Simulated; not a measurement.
# V_Th (−2) in a 96-atom cell of ThSiO4 (I4_1/amd), part 2 of 2

Wanted: the geometry of V_Th at charge −2 in ThSiO4 (I4_1/amd), and the states that it brings. We take a cell of 96 host atoms with 1 Th taken out.

Plane-wave PAW DFT, PBEsol; relaxation and single points of a defect supercell at fixed charge in a uniform background.

So far: The structure; Geometry, PBEsol.

### 3. Single point

Level of this step: plane-wave PAW DFT, PBEsol; single point of a supercell at fixed charge in a uniform background; PAW set soft_1.

The energy is taken again at one point at (¼, ¼, ¼), on the same structure. This run also reports how far each state near the gap is spread, and the spin density at the nuclei.

The sampling is now one point at (¼, ¼, ¼).

Contents of qm2_M2.semi/input.yaml:

```yaml
crystal:
  checkpoint: "../qm2_M2.relax.run"
  host: checkpoint
total_charge: -2
basis:
  ecutwfc: 420
  xc_grid: 2
hamiltonian:
  xc: pbesol
  pseudopotentials: { kind: paw, paw: { folder: soft_1 }, xc_functional: pbe }
kpoints:
  mp_grid: { grid: [1, 1, 1], shift: [0.25, 0.25, 0.25] }
magnetization:
  spin_polarized: true
  initial_magnetization: 2
  spin_locking: { lock_magnetization: hard }
scf:
  occupations: { method: fermi_dirac, width: 0.01 }
  max_iter: 60
output:
  forces: true
  charged_corrections:
    epsilon: [3.7, 3.7, 3.93]
    static_epsilon: [13.49, 13.49, 12.0]
    defect_position: [0.75, 0.75, 0.5]
  eigenvalues: true
  eigenstates: { localisation: true }
  populations: true
  efg: {}
  write_density: true
  write_potential: true
  volumetric_format: npy
checkpoint:
  read: "../qm2_M2.relax.run"
  write: "../qm2_M2.semi.run"
  compress: false
  write_wavefunctions: false
  write_every: 100000
```

Launch:

```
dft run input.yaml --threads 4 --pin off --max-ram 17899MiB --backend cpu --events-out ev --progress --plain --runs-dir out
```

Numbers of over 12 decimals in the logs are rounded to 6 here.

The log of the run:

```text
[...]
crystal.checkpoint: the structure is that of <dir>, a `relax` run, at its step 10: its result, under pbesol at a charge of -2 e; 95 atoms read, 0 with a starting moment; crystal.structure_sha256 for this input is
Th: projections on atomic orbitals take those of the free atom [Xe 4f14 5d10] 5f0 6s2 6p6 6d2 7s2, of charge +0.00 (hamiltonian.pseudopotentials.projection_atoms); [...]
Th: output.efg is read without spin–orbit coupling, which moves field gradients at and beside such atoms by some per cent and up to a factor of two; PAW files take it under magnetization.noncollinear and magnetization.spin_orbit
[...]
Crystal: 95 atoms, lattice volume = 1281.617 Å³
Basis set: ecut = 420 eV, 25017 PW (Γ), exchange–correlation on 160×160×160 points (8 copies of the dense FFT grid, shifted against one another)
Bands: 411, of which v1, the nominal top of the filled ones, is band 315 counted from 1 (314 counted from 0)
Symmetry: 1 space group operations
[...]
k-points: 1
[...]
Starting moments: Σ|m| = 2 μB on 95 of 95 sites; this step starts from the density that it was given
[...]
SCF iter   1: F=—  HF=-241893.376693 eV  |F-HF|=—  |Δ(HF+E_count)|=         —  Δρ=3.29e-3 (↑1.67e-4 ↓3.29e-3)  dr2=1.25e-1  dr2_m=3.18e-2  M=2.000 μB ∫|m|=2.209 μB  β_m=0.30  ethr=2.02e-5  ⟨swp⟩=4.0  Hψ=5394  notcnv=0
[...]
spin=Collinear: Kerker preconditioning applied to the charge; magnetization (m = ρ↑ − ρ↓) channel mixes plain (no charge-response kernel on spin).
SCF iter   2: F=—  HF=-241893.380556 eV  |F-HF|=—  |Δ(HF+E_count)|=   3.86e-3  Δρ=2.30e-3 (↑4.08e-4 ↓2.30e-3)  dr2=1.18e-1  dr2_m=1.21e-2  M=2.000 μB ∫|m|=2.217 μB  β_m=0.25  ethr=1.98e-5  ⟨swp⟩=2.0  Hψ=911  notcnv=0
[...]
SCF iter  21: F=-241893.376176 eV  HF=-241893.376176 eV  |F-HF|=1.95e-9  |Δ(HF+E_count)|=   2.79e-9  Δρ=5.91e-7 (↑3.48e-7 ↓5.91e-7)  dr2=1.07e-8  dr2_m=9.73e-10  M=2.000 μB ∫|m|=2.202 μB  ethr=2.89e-12  ⟨swp⟩=7.0  Hψ=4117  notcnv=0
SCF 1 converged in 21 iterations: F = -241893.376176 eV  dr2 = 1.07e-8
[...]
SCF converged after 21 iterations
Stability checked in part: among states of this total moment the steps that led to this state did not find it unstable. No probe was made; neither looks for a lower state of another moment (fixed_total_moment; see scf.lower_state_search)
Magnetization: 2.0000 μB (316.0000 up, 314.0000 down)
Absolute magnetization: 2.2061 μB (∫|ρ↑−ρ↓|, with the PAW one-centre terms)
[...]
Per-site moments (μB) at R_I (Å): [(-0.000144563, 0.963008), (2.715141164000512e-5, 0.968314), (-1.22299290993715e-5, 0.675559), [... 92 left out ...]
Free energy (F): -241893.376176 eV
[...]
Internal energy: -241893.360943 eV  (E = F + TS)
E sigma→0 (E₀):  -241893.368559 eV
Entropy (-TS):   -0.015233 eV (-0.160 meV/atom)
Fermi energy:    7.148360 (↑ 9.606919, ↓ 7.148360) eV
[...]
--- Forces (eV/Å), atoms counted from 1 ---
  atom   1  Th     0.01400224    -0.01046522    -0.00196113
  atom   2  Th     0.00214980     0.01698692    -0.02531859
  [... 12 atoms left out ...]
  atom  15  Si     0.00285876     0.00298771     0.08839255
  [... 32 atoms left out ...]
  atom  48  O      0.00186197    -0.07159313    -0.02558843
  [... 7 atoms left out ...]
  atom  56  O      0.06249344     0.00257418     0.02720565
  [... 22 atoms left out ...]
  atom  79  O     -0.00549813     0.01600003     0.00358571
  [... 1 atom left out ...]
  atom  81  O     -0.00336653     0.06843371    -0.03027772
  atom  82  O      0.01823982     0.00643690    -0.00300736
  [... 3 atoms left out ...]
  atom  86  Si     0.00321478     0.00114221    -0.08947716
  [... 1 atom left out ...]
  atom  88  O     -0.06729869    -0.00286946     0.02798889
  atom  89  O      0.00749751    -0.02117285    -0.00182260
  [... 4 atoms left out ...]
  atom  94  O     -0.01408456    -0.00541085    -0.00295702
  [... 1 atom left out ...]
  max |Σ_I F_I| component: 4.81e-5 eV/Å
--- PAW observables at the nuclei: V_zz in 10²¹ V/m², potentials from the cell's mean, atoms counted from 1 ---
  [... 28 lines on atoms farther from the defect left out ...]
  atom  15  Si V_zz =    +2.676187   η = 0.8974   by run symmetry: allowed
            electrostatic potential = -1361.734968 V   contact ρ = 12819.174479 e/Å³   contact ρ_s (e/Å³): all electrons -0.004950, valence -0.005312
  [... 64 lines on atoms farther from the defect left out ...]
  atom  48  O  V_zz =    +4.592734   η = 0.4002   by run symmetry: allowed
[...]
atom  56  O  V_zz =    +4.593532   η = 0.3965   by run symmetry: allowed
[...]
atom  79  O  V_zz =    -4.561939   η = 0.4550   by run symmetry: allowed
[...]
atom  81  O  V_zz =    +4.594261   η = 0.3993   by run symmetry: allowed
[...]
atom  82  O  V_zz =    -4.548039   η = 0.4477   by run symmetry: allowed
[...]
atom  86  Si V_zz =    +2.679300   η = 0.8940   by run symmetry: allowed
[...]
atom  88  O  V_zz =    +4.591315   η = 0.3987   by run symmetry: allowed
[...]
atom  89  O  V_zz =    -4.554891   η = 0.4489   by run symmetry: allowed
[...]
atom  94  O  V_zz =    -4.572699   η = 0.4578   by run symmetry: allowed
[...]
F Makov-Payne    = n/a  (the rows are of the electrons' constant alone; dft place-levels tells what screens the charge)
[...]
--- Band table (eV) ---
[...]
--- Löwdin populations: 95 sites ---
  site symbol       q [e]    m [muB]
     0     Th     10.8508    -0.0008
     1     Th     10.8636    -0.0006
  [... 12 atoms left out ...]
    14     Si      2.4229    -0.0062
  [... 32 atoms left out ...]
    47      O      6.5916     0.0833
  [... 7 atoms left out ...]
    55      O      6.5919     0.0829
  [... 22 atoms left out ...]
    78      O      6.5765     0.2073
  [... 1 atom left out ...]
    80      O      6.5919     0.0833
    81      O      6.5768     0.2067
  [... 3 atoms left out ...]
    85     Si      2.4229    -0.0062
  [... 1 atom left out ...]
    87      O      6.5917     0.0833
    88      O      6.5764     0.2071
  [... 4 atoms left out ...]
    93      O      6.5764     0.2080
  [... 1 atom left out ...]
  spilling = 0.007499 (of n_electrons = 630.000000)
```

Wall time 2.8 min (4 threads of Arm Neoverse V2, shared host); peak memory 5 GiB.

Under PBEsol at one point at (¼, ¼, ¼) the largest force component on this structure is 0.12 eV/Å, so it isn't at rest in these settings.

From eigenstates.tsv, first k-point; energies on the run's zero. The participation number counts the atoms that a state is spread over, of 95; bands count from 0.

| spin | band | energy (eV) | occupation | participation | largest share on | share |
| --- | --- | --- | --- | --- | --- | --- |
| down | 308 | 6.944 | 1.00 | 21.0 | O94 | 0.09 |
| down | 309 | 6.946 | 1.00 | 32.8 | O82 | 0.07 |
| down | 310 | 6.995 | 1.00 | 24.3 | O88 | 0.09 |
| down | 311 | 7.027 | 1.00 | 24.5 | O81 | 0.07 |
| down | 312 | 7.124 | 0.92 | 10.2 | O88 | 0.15 |
| down | 313 | 7.136 | 0.77 | 10.9 | O81 | 0.15 |
| down | 314 | 7.157 | 0.29 | 15.3 | O79 | 0.11 |
| down | 315 | 7.187 | 0.02 | 17.2 | O94 | 0.10 |
| down | 316 | 12.229 | 0.00 | 13.4 | Th25 | 0.15 |
| down | 317 | 12.283 | 0.00 | 22.8 | Th37 | 0.08 |
| down | 318 | 12.285 | 0.00 | 16.6 | Th73 | 0.10 |
| up | 310 | 6.859 | 1.00 | 38.6 | O45 | 0.05 |
| up | 311 | 6.868 | 1.00 | 25.7 | O82 | 0.07 |
| up | 312 | 6.953 | 1.00 | 25.6 | O88 | 0.08 |
| up | 313 | 6.970 | 1.00 | 11.2 | O81 | 0.15 |
| up | 314 | 6.975 | 1.00 | 11.5 | O88 | 0.15 |
| up | 315 | 6.978 | 1.00 | 25.9 | O48 | 0.07 |
| up | 316 | 12.228 | 0.00 | 13.3 | Th25 | 0.15 |
| up | 317 | 12.282 | 0.00 | 22.8 | Th37 | 0.08 |
| up | 318 | 12.284 | 0.00 | 16.6 | Th73 | 0.10 |
| up | 319 | 12.284 | 0.00 | 18.2 | Th1 | 0.10 |
| up | 320 | 12.302 | 0.00 | 19.0 | Th14 | 0.09 |

Valence electrons by atom (Löwdin), nearest atoms first, with the excess over far atoms of the same element, which can also hold differences between inequivalent host sites (the log counts sites from 0):

| atom | distance from the centre (Å) | electrons | excess |
| --- | --- | --- | --- |
| O94 | 2.49 | 6.576 | -0.052 |
| O79 | 2.49 | 6.577 | -0.051 |
| O82 | 2.49 | 6.577 | -0.051 |
| O89 | 2.49 | 6.576 | -0.052 |
| O48 | 2.65 | 6.592 | -0.036 |
| O81 | 2.66 | 6.592 | -0.036 |
| O88 | 2.66 | 6.592 | -0.036 |
| O56 | 2.66 | 6.592 | -0.036 |

The largest moments in the atoms' spheres: O94 0.15, O79 0.15, O89 0.15, O82 0.15, O70 0.08, O30 0.08 μB.

Contact couplings A = (2/3) μ0 ge μB gN μN ρs / (2S h), for each element's most abundant magnetic isotope:

| atom | isotope | distance from the centre (Å) | contact spin density (e/Å³) | A (MHz) |
| --- | --- | --- | --- | --- |
| Th49 | 229Th | 7.13 | -0.746 | -8.0 |
| Th25 | 229Th | 7.13 | -0.746 | -8.0 |
| Si64 | 29Si | 3.98 | -0.101 | 6.7 |
| Si28 | 29Si | 3.98 | -0.101 | 6.6 |
| Si87 | 29Si | 3.98 | -0.101 | 6.6 |
| Si76 | 29Si | 3.98 | -0.101 | 6.6 |
| Si51 | 29Si | 7.79 | -0.0801 | 5.3 |
| Th74 | 229Th | 3.73 | -0.478 | -5.1 |
| Th85 | 229Th | 3.73 | -0.478 | -5.1 |
| Th50 | 229Th | 3.73 | -0.477 | -5.1 |

Spin density in the ac plane at fractional y = 0.750, through the centre, with atoms of Th and O within 0.45 Å of it.

Ten even steps from '0' (-0.20 × 1e-2 e/Å³) to '9' (8.57 × 1e-2 e/Å³), each cell a mean:
```
000000000000000000000000000000000
000100000000000000000000000000000
001210000000000000000000000000000
144100000000000000000000000000000
022000000000000000000000000000000
000000000000000000000000000000110
000000000000000000000000000001993
000000000000000000000000000132761
000000000000000000000000000120000
000000000000000000000000000000000
000000000000000000000000000000000
000000000000000000000000000000000
000000000000000000000000000000000
000000000000000000011000000000000
000000000000000000131000000010000
000000000000000005820000000000000
000000000000000028930000000000000
000000000000000001100000000000000
000000000000023000000000000000000
000000000001133100000000000000000
000000000001100000000000000000000
000000000000000000000000000000000
000000000000000000000000000000000
000000000010000000000000000000000
```
Columns run along a (11.9 Å), rows up along c (11.9 Å). Atoms in or near the plane, at fractional coordinates: Th at (0.25, 0.00), O at (0.36, 0.16), O at (0.05, 0.33), Th at (0.25, 0.50), O at (0.37, 0.66), O at (0.05, 0.84), Th at (0.75, 0.00), O at (0.87, 0.16), O at (0.54, 0.33), O at (0.88, 0.67), O at (0.55, 0.84).

Electrostatic potential energy in the ac plane at fractional y = 0.750, through the centre, with atoms of Th and O within 0.45 Å of it. With pseudopotentials it is smooth inside the atoms' cores, unlike the true potential.

Values in eV, 13 rows by 16 columns, each cell a mean:
```
 14  11  -4 -45 -41  -3  12  14  14  11  -5 -45 -39  -2  12  14
  3 -16   6   2   6  12  12  11   1 -16   6   2   6  12  12  11
  6   4  11  12  14  13   9   7   4   1  10  12  14  13  11   8
  1   2   9  13  14  10  -7   6   3   0   7  13  15  12  -8   2
  0   4   8  11   9   2 -10   7   2   2   9  14  16  12  -3   6
 11  11   7 -17 -35 -10   9  11  11  12  14  16  16  16  14  12
 14  11  -5 -52 -55 -15  10  14  14  15  16  16  16  16  15  14
 12   2   1 -18 -11   8  13  13  12   8  15  16  16  15  15  14
 -1 -16   8  10  12  13  11  10  -7 -10  12  14  15  14  11   9
  6   5   9  13  14  13   9   8   4   2   8  13  14  13   9   8
  1   2   9  12  13   3 -17   6   1   0   8  12  13   6 -20   2
  8   8   8   4  -5   1   6  11   9   9   8   4  -5   2   5  10
 13  12   2 -40 -54 -19   9  13  13  12   1 -42 -54 -18   9  13
```
Columns run along a (11.9 Å; values clipped at the 3rd and 97th percentile), rows up along c (11.9 Å). Atoms in or near the plane, at fractional coordinates: Th at (0.25, 0.00), O at (0.36, 0.16), O at (0.05, 0.33), Th at (0.25, 0.50), O at (0.37, 0.66), O at (0.05, 0.84), Th at (0.75, 0.00), O at (0.87, 0.16), O at (0.54, 0.33), O at (0.88, 0.67), O at (0.55, 0.84).

Valence density in the ac plane at fractional y = 0.750, through the centre, with atoms of Th and O within 0.45 Å of it. It is the smooth field of the valence electrons, not physical close to the nuclei.

Values in e/Å³, 13 rows by 16 columns, each cell a mean:
```
0.1 0.3 0.6 1.3 1.2 0.5 0.1 0.0 0.1 0.3 0.6 1.3 1.2 0.4 0.1 0.0
0.9 2.3 0.5 0.3 0.2 0.2 0.1 0.1 1.1 2.6 0.5 0.3 0.2 0.1 0.1 0.1
0.6 0.7 0.1 0.0 0.0 0.1 0.1 0.2 0.8 0.9 0.2 0.0 0.0 0.1 0.2 0.2
0.4 0.3 0.1 0.1 0.0 0.4 1.8 0.6 0.3 0.4 0.2 0.1 0.0 0.3 1.9 0.9
0.3 0.5 0.6 0.2 0.2 1.0 2.0 0.4 0.3 0.6 0.5 0.1 0.0 0.4 1.5 0.5
0.1 0.3 0.4 0.8 1.2 0.7 0.2 0.1 0.1 0.2 0.1 0.0 0.0 0.0 0.1 0.0
0.0 0.1 0.5 1.3 1.1 0.8 0.1 0.0 0.0 0.0 0.0 0.0 0.0 0.0 0.0 0.0
0.3 0.9 0.6 0.8 0.7 0.2 0.1 0.1 0.3 0.6 0.1 0.0 0.0 0.1 0.1 0.0
1.2 2.5 0.4 0.1 0.1 0.1 0.1 0.2 1.7 2.0 0.2 0.0 0.0 0.1 0.1 0.2
0.4 0.4 0.1 0.0 0.0 0.1 0.4 0.3 0.5 0.4 0.1 0.0 0.0 0.1 0.4 0.3
0.3 0.4 0.4 0.1 0.1 0.9 2.4 0.5 0.3 0.5 0.4 0.1 0.1 0.7 2.8 0.8
0.1 0.5 0.6 0.3 0.5 0.6 0.5 0.1 0.1 0.5 0.6 0.3 0.5 0.6 0.7 0.2
0.0 0.1 0.4 1.2 1.2 0.9 0.1 0.0 0.0 0.1 0.4 1.2 1.2 0.8 0.1 0.0
```
Columns run along a (11.9 Å), rows up along c (11.9 Å). Atoms in or near the plane, at fractional coordinates: Th at (0.25, 0.00), O at (0.36, 0.16), O at (0.05, 0.33), Th at (0.25, 0.50), O at (0.37, 0.66), O at (0.05, 0.84), Th at (0.75, 0.00), O at (0.87, 0.16), O at (0.54, 0.33), O at (0.88, 0.67), O at (0.55, 0.84).

From the caveats of place-levels on the PBEsol run of this state at one point at (¼, ¼, ¼), each cut to its opening words:

- charge −2 (2 μB): how wide its charge is, is not read beside other atoms or cores, and a band state would take no correction
- charge −2 (2 μB): its alignment with the host at atomic sites is doubtful: the mean over the far sites moves by -0.0752 eV from their farther parts to their nearer, more than [...]
- charge −2 (2 μB): its displacements don't fall off away from the defect: farther atoms stand 0.019 Å off the host's places

### 4. What came out

| Quantity | Value |
| --- | --- |
| charge | −2 |
| total moment | 2.00 μB, locked in the input |
| energy gained in the first finished relaxation of this state as set up | 4.03 eV, from the randomly displaced start |
| largest displacement from the ideal sites | 0.21 Å |
| atoms nearest to the centre | O 2.49, O 2.49, O 2.49, O 2.49, O 2.65, O 2.66, O 2.66, O 2.66 Å |
| correction by place-levels, image charge and alignment (PBEsol) | 1.57 eV |
| states at the filling edge | filled in part |
| largest moment in an atom's sphere | 0.15 μB on O94, 2.5 Å from the centre; 3 others come within a tenth of that |

**Reading.** At charge −2 the cell relaxes by 4.03 eV from its start (a figure that depends in part on that start) in its first finished relaxation; after the last one (PBEsol) atoms stand up to 0.21 Å from the ideal sites. place-levels (PBEsol) holds charge −2 at 2 μB (lowest) and 0 μB (0.10 eV over the lowest), and puts (−1/−2) at 0.35 eV and (−2/−3) at 0.64 eV above the valence top, with a gap of 4.99 eV. The energy fell by 4.034 eV from the randomly displaced start; against the sites as typed, O81 ends farthest off, by 0.21 Å, once the mean shift is taken out. Under PBEsol at one point at (¼, ¼, ¼), some levels at the filling edge are filled in part, under a smearing of 0.01 eV. What this leaves open: one k-point off the zone centre stands for the whole zone; PBEsol makes the gap too small and tends to spread out bound carriers; spin–orbit coupling, which can matter with heavy atoms, is left out; force components of up to 0.12 eV/Å remain in a run at the final settings.

[Logs are printed without paths, hosts, clocks, repeated set-up lines and the standing remarks that a program may print on its own settings, such as how far it seeks lower states.]

[Hosts, paths, dates, database ids (printed as entryN), source tags and the programs' standing remarks are cut or masked in the printed files.]

[A defect's name tells the site on which it was built; relaxed atoms can leave that site.]

[For some hosts the program warned that the k-mesh of the response run may be too coarse for force constants and the static dielectric constant; such warnings are not shown here.]
